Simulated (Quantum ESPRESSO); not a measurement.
System: LiCl, space group Fm-3m.

```cif
data_structure
_symmetry_space_group_name_H-M 'P 1'
_symmetry_Int_Tables_number 1
_cell_length_a 3.6406
_cell_length_b 3.6406
_cell_length_c 3.6406
_cell_angle_alpha 60.000
_cell_angle_beta 60.000
_cell_angle_gamma 60.000
_cell_volume 34.12
loop_
_atom_site_label
_atom_site_type_symbol
_atom_site_fract_x
_atom_site_fract_y
_atom_site_fract_z
_atom_site_occupancy
Li1 Li 0.00000 0.00000 0.00000 1
Cl2 Cl 0.50000 0.50000 0.50000 1
```

Level of theory: DFT PBE, scalar-relativistic, plane waves, GBRV ultrasoft pseudopotentials, in Quantum ESPRESSO 7.5. Settings: cutoff 45 Ry, 8×8×8 k-mesh, fixed occupations, response threshold 1.00e-18, field response on, q point (0, 0, 0). Too few volumes were finished for a free-energy fit, so no expansion is given.

No LO-TO term.

The database entry behind the starting cell differs from later determinations by our own check (0.1 to 0.3 % short, probably kX units), so it need not match the best structure at ambient conditions.

**Question.** Give the vibrational modes at Γ at this level of theory.

2 atoms give 6 modes, of which three are translations at zero and 3 are optical. In the optical mode the centre of mass rests, so Li takes the share M(Cl)/(M(Li) + M(Cl)) = 84 % of the kinetic energy. The highest mode in this list at Γ lies at 167.7 cm⁻¹.

No LO-TO term. Modes at Γ, with each element's share of the kinetic energy (negative means imaginary):

```csv
mode,frequency (cm⁻¹),symmetry,Li %,Cl %
1,-8.8,T_1u G_15 G_4- I,17,83
2,-8.8,T_1u G_15 G_4- I,17,83
3,-8.8,T_1u G_15 G_4- I,17,83
4,167.7,T_1u G_15 G_4- I,83,17
5,167.7,T_1u G_15 G_4- I,83,17
6,167.7,T_1u G_15 G_4- I,83,17
```

Displacements in mode 5 (167.7 cm⁻¹), the largest set to 1:
```
Li1 -0.11 -1.00 -0.26
Cl2  0.02  0.20  0.05
```

Wall times in the study that this comes from, which may hold more runs than are used here (PBE, LiCl, cutoff 45 Ry), on shared hosts:

| program | run | atoms | k-mesh | supercell | hardware | runs | wall time |
| --- | --- | --- | --- | --- | --- | --- | --- |
| Quantum ESPRESSO's pw.x | SCF | 2 | 6×6×6 | – | 4 MPI ranks of Arm Neoverse V1 | 1 | 2 s |
| Quantum ESPRESSO's pw.x | cell relaxation | 2 | 8×8×8 | – | 4 MPI ranks of Arm Neoverse V1 | 1 | 13 s |
| Quantum ESPRESSO's pw.x | SCF | 2 | 8×8×8 | – | 4 MPI ranks of Arm Neoverse V1 | 6 | 3.3 to 3.6 s each |
| Quantum ESPRESSO's ph.x | phonons by linear response | 2 | 8×8×8 | – | 4 MPI ranks of Arm Neoverse V1 | 6 | 38 to 41 s each |
| Quantum ESPRESSO's pw.x | SCF | 54 in the unit cell | 2×2×2 | 3×3×3 | 2 MPI ranks of Arm Neoverse V1 | 4 | 24 to 28 min each |

Each time is that of one step. Some steps read the files of earlier runs, which need not all be listed here.

[Logs are printed without paths, hosts, clocks, repeated set-up lines and the standing remarks that a program may print on its own settings, such as how far it seeks lower states.]

[Hosts, paths, dates, database ids (printed as entryN), source tags and the programs' standing remarks are cut or masked in the printed files.]

[A step with changed settings may run another functional than the one named; its input shows which.]
